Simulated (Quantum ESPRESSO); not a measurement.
## SmCrO3: magnetism against uniaxial strain

How does uniaxial strain change the magnetic state of SmCrO3?

Main program and level: Quantum ESPRESSO 7.5; PBE with U = 2.8 eV on Cr d and U = 4.8 eV on Sm f (atomic projectors); plane waves with SSSP 1.3 efficiency PBE potentials, no spin-orbit coupling.

This is a report of a sequence of runs, with most program output left out.

## (1) Set-up

The structure is cubic, space group Pm-3m (No. 221). Conventional cell: a = 3.860 Å, b = 3.860 Å, c = 3.860 Å, α = 90.00°, β = 90.00°, γ = 90.00°. Sm has 12 O at 2.73 Å nearest. Cr has 6 O at 1.93 Å nearest. O has 2 Cr at 1.93 Å and 4 Sm at 2.73 Å nearest. Farther neighbours and most contacts between anions are not listed.

The cell comes from the Crystallography Open Database.

## (2) Factor along z 0.94, ferro ++

Lengths along Cartesian z scale by the factor. Atoms keep their fractional places. Seeded atoms are those given a starting moment.

pw.in

```
&CONTROL
  calculation = 'scf'
  prefix = 'pwscf'
  outdir = './tmp'
  pseudo_dir = './pseudo'
  disk_io = 'nowf'
  tprnfor = .true.
  tstress = .true.
/
&SYSTEM
  ibrav = 0
  celldm(1) = 8
  nat = 5
  ntyp = 3
  ecutwfc = 55
  ecutrho = 440
  nbnd = 37
  occupations = 'smearing'
  smearing = 'fd'
  degauss = 0.00734986
  nspin = 2
  starting_magnetization(1) = 0.3125
  starting_magnetization(2) = 0.2143
  starting_magnetization(3) = 0
/
&ELECTRONS
  conv_thr = 1d-08
  electron_maxstep = 150
  mixing_beta = 0.3
/
ATOMIC_SPECIES
Sm    150.3600 Sm.paw.z_16.atompaw.wentzcovitch.v1.2.upf
Cr     51.9961 cr_pbe_v1.5.uspp.F.UPF
O      15.9990 O.pbe-n-kjpaw_psl.0.1.UPF
CELL_PARAMETERS alat
   0.9117928551319    0.0000000000000    0.0000000000000
   0.0000000000000    0.9117928551319    0.0000000000000
   0.0000000000000    0.0000000000000    0.8570852838240
ATOMIC_POSITIONS crystal
Sm      0.0000000000    0.0000000000    0.0000000000
Cr      0.5000000000    0.5000000000    0.5000000000
O       0.5000000000    0.5000000000    0.0000000000
O       0.0000000000    0.5000000000    0.5000000000
O       0.5000000000    0.0000000000    0.5000000000
K_POINTS automatic
6 6 6 0 0 0
HUBBARD {atomic}
U Sm-4f 4.8000
U Cr-3d 2.8000
```

Command:

```sh
$ OMP_NUM_THREADS=1 mpirun -n 2 pw.x -nk 2 -in pw.in > pw.out
```

Wall time 2.8 min (2 MPI ranks of Intel Xeon Platinum 8488C (Sapphire Rapids), shared host); peak memory 0.87 GiB.

Spin moment in the atom's sphere by atom:

| atom | spin moment in the atom's sphere (μB) |
| --- | --- |
| Sm1 | 5.31 |
| Cr2 | 2.08 |
| O3 | -0.07 |
| O4 | -0.04 |
| O5 | -0.04 |

Read from the output:

```yaml
smearing_term_ts: 0.1875 eV
pressure: 16.14 GPa
magnetization: 8 μB
absolute_magnetization: 8.315 μB
final_state: ferromagnetic
```

## (3) Factor along z 0.94, ferri +-

pw.in, as its differences from that of step 2:

```diff
@@ -16,3 +16,3 @@
   ecutrho = 440
-  nbnd = 37
+  nbnd = 34
   occupations = 'smearing'
@@ -22,3 +22,3 @@
   starting_magnetization(1) = 0.3125
-  starting_magnetization(2) = 0.2143
+  starting_magnetization(2) = -0.2143
   starting_magnetization(3) = 0
```

The job ended after 2 min (2 MPI ranks; peak memory 0.86 GiB).

Spin moment in the atom's sphere by atom:

| atom | spin moment in the atom's sphere (μB) |
| --- | --- |
| Sm1 | 5.27 |
| Cr2 | -2.05 |
| O3 | 0.00 |
| O4 | -0.06 |
| O5 | -0.06 |

Read from the output:

```
smearing term TS       : 0.2188 eV
pressure               : 16.27 GPa
magnetization          : 2.635 μB
absolute magnetization : 8.217 μB
final state            : ferrimagnetic
```

## (4) Factor along z 0.94, no spin polarisation

pw.in, as its differences from that of step 3:

```diff
@@ -16,3 +16,3 @@
   ecutrho = 440
-  nbnd = 34
+  nbnd = 33
   occupations = 'smearing'
@@ -20,6 +20,2 @@
   degauss = 0.00734986
-  nspin = 2
-  starting_magnetization(1) = 0.3125
-  starting_magnetization(2) = -0.2143
-  starting_magnetization(3) = 0
 /
```

Elapsed: 2.9 min, on 2 MPI ranks; peak memory 0.77 GiB; 5.8 min of CPU time.

Numbers from this step:

```yaml
smearing_term_ts: 0.2003 eV
pressure: 5.904 GPa
final_state: non-magnetic (no spin polarisation)
```

## (5) Factor along z 1.06, ferro ++

pw.in, as its differences from that of step 4:

```diff
@@ -16,3 +16,3 @@
   ecutrho = 440
-  nbnd = 33
+  nbnd = 37
   occupations = 'smearing'
@@ -20,2 +20,6 @@
   degauss = 0.00734986
+  nspin = 2
+  starting_magnetization(1) = 0.3125
+  starting_magnetization(2) = 0.2143
+  starting_magnetization(3) = 0
 /
@@ -33,3 +37,3 @@
    0.0000000000000    0.9117928551319    0.0000000000000
-   0.0000000000000    0.0000000000000    0.8570852838240
+   0.0000000000000    0.0000000000000    0.9665004264399
 ATOMIC_POSITIONS crystal
```

The job ended after 2.1 min (2 MPI ranks; peak memory 0.97 GiB; 4.2 min of CPU time).

Read from the output:

- smearing term TS: 0.07194 eV
- pressure: -6.891 GPa
- magnetization: 8 μB
- absolute magnetization: 8.287 μB
- final state: ferromagnetic
- largest moment: 5.172 μB

## (6) What a mistake does

As a test, an input with a fault in it is run.

pw.in, as its differences from that of step 5:

```diff
@@ -11,3 +11,2 @@
   ibrav = 0
-  celldm(1) = 8
   nat = 5
@@ -16,3 +15,3 @@
   ecutrho = 440
-  nbnd = 37
+  nbnd = 35
   occupations = 'smearing'
@@ -24,2 +23,3 @@
   starting_magnetization(3) = 0
+  tot_charge = 4
 /
@@ -27,3 +27,3 @@
   conv_thr = 1d-08
-  electron_maxstep = 150
+  electron_maxstep = 100
   mixing_beta = 0.3
@@ -34,6 +34,6 @@
 O      15.9990 O.pbe-n-kjpaw_psl.0.1.UPF
-CELL_PARAMETERS alat
-   0.9117928551319    0.0000000000000    0.0000000000000
-   0.0000000000000    0.9117928551319    0.0000000000000
-   0.0000000000000    0.0000000000000    0.9665004264399
+CELL_PARAMETERS angstrom
+   3.8600000000    0.0000000000    0.0000000000
+   0.0000000000    3.8600000000    0.0000000000
+   0.0000000000    0.0000000000    3.8600000000
 ATOMIC_POSITIONS crystal
```

Wall time 2.2 min (2 MPI ranks); peak memory 0.84 GiB; 4.5 min of CPU time.

The run converged, but its input is faulty, so its numbers are not to be trusted.

The fault in the input: a charge that the cell can't hold.

Side by side:

| quantity | this run | same start on sound input | difference |
| --- | --- | --- | --- |
| largest moment (μB) | 4.8315 | 5.3162 | -0.485 |
| magnetization (μB) | 4 | 8 | -4 |
| absolute magnetization (μB) | 9.52 | 8.416 | 1.10 |

One result that differs is the magnetization, 4 μB against 8 μB.

## (7) Trends

The runs not shown differ from these in the moved quantity alone.

Ferrimagnetic means that a moment over 0.15 μB on a transition or rare-earth metal, induced ones included, opposes the net moment. States, by row:

| c axis | ferro ++ | ferri +- | no spin polarisation |
| --- | --- | --- | --- |
| 0.94 | ferromagnetic | ferrimagnetic | non-magnetic |
| 0.97 | ferromagnetic | ferrimagnetic | non-magnetic |
| 1 | ferromagnetic | ferrimagnetic | non-magnetic |
| 1.03 | ferromagnetic | ferrimagnetic | non-magnetic |
| 1.06 | ferromagnetic | ferrimagnetic | non-magnetic |

The largest site moment by c axis:

| c axis (factor) | ferro ++ (μB) | ferri +- (μB) |
| --- | --- | --- |
| 0.9400 | 5.31 | 5.27 |
| 0.9700 | 5.15 | 5.10 |
| 1.0000 | 5.32 | 5.27 |
| 1.0300 | 5.16 | 5.11 |
| 1.0600 | 5.17 | 5.13 |

Table of energy less that of the parallel start by c axis; values in meV a seeded atom:

| c axis (factor) | ferri +- | no spin polarisation |
| --- | --- | --- |
| 0.9400 | 45.1 | 3529 |
| 0.9700 | 23.9 | 4109 |
| 1.0000 | 53.2 | 5906 |
| 1.0300 | 21.1 | 4371 |
| 1.0600 | 19.2 | 6466 |

Energy over the lowest against c axis; values in meV an atom:

| c axis (factor) | ferro ++ | ferri +- | no spin polarisation |
| --- | --- | --- | --- |
| 0.9400 | 256 | 274 | 1668 |
| 0.9700 | 14.3 | 23.9 | 1658 |
| 1.0000 | 194 | 216 | 2557 |
| 1.0300 | 0 | 8.46 | 1748 |
| 1.0600 | 23.1 | 30.7 | 2609 |

## (8) Summary of results

* moment, parallel start: 5.15 to 5.32 μB
* states met from these starts: ferrimagnetic and ferromagnetic

The moment of the parallel start goes from 5.31 μB at 0.94 to 5.17 μB at 1.06, by way of 5.15 μB. The net moment of the cell goes from 8 to 8 μB. The radius of the spheres follows the nearest distance, so part of the change of the site moments is the spheres'. The largest moment of the start ferri +- lies between 5.10 and 5.27 μB. The start ferri +- lies over the parallel one at every finished point, by 19.2 to 53.2 meV a seeded atom. Open 4f shells have many stationary orbital fillings, so the state need not be the lowest, and spin-only moments miss the orbital part. Energies are free energies at an electronic temperature of 1160 K, which lowers moments and differences where the moments are itinerant. The smearing term is large for its width, so states at the Fermi level are partly filled: at this level the cell is a metal or has a gap of a few widths at most. Degenerate orbitals of a corrected shell are partly filled. Whether a state of lower symmetry lies under this one was not tested; under a U it often does.

[Logs and program files are shortened in this print: banners, set-up blocks, solver, clock and traceback lines can be left out without a mark of their own.]

[Logs are printed without paths, hosts, clocks, repeated set-up lines and the standing remarks that a program may print on its own settings, such as how far it seeks lower states.]

[Hosts, paths, dates, database ids (printed as entryN), source tags and the programs' standing remarks are cut or masked in the printed files.]

[Where a cell is said to come from a database of computed structures, the database is the Materials Project.]
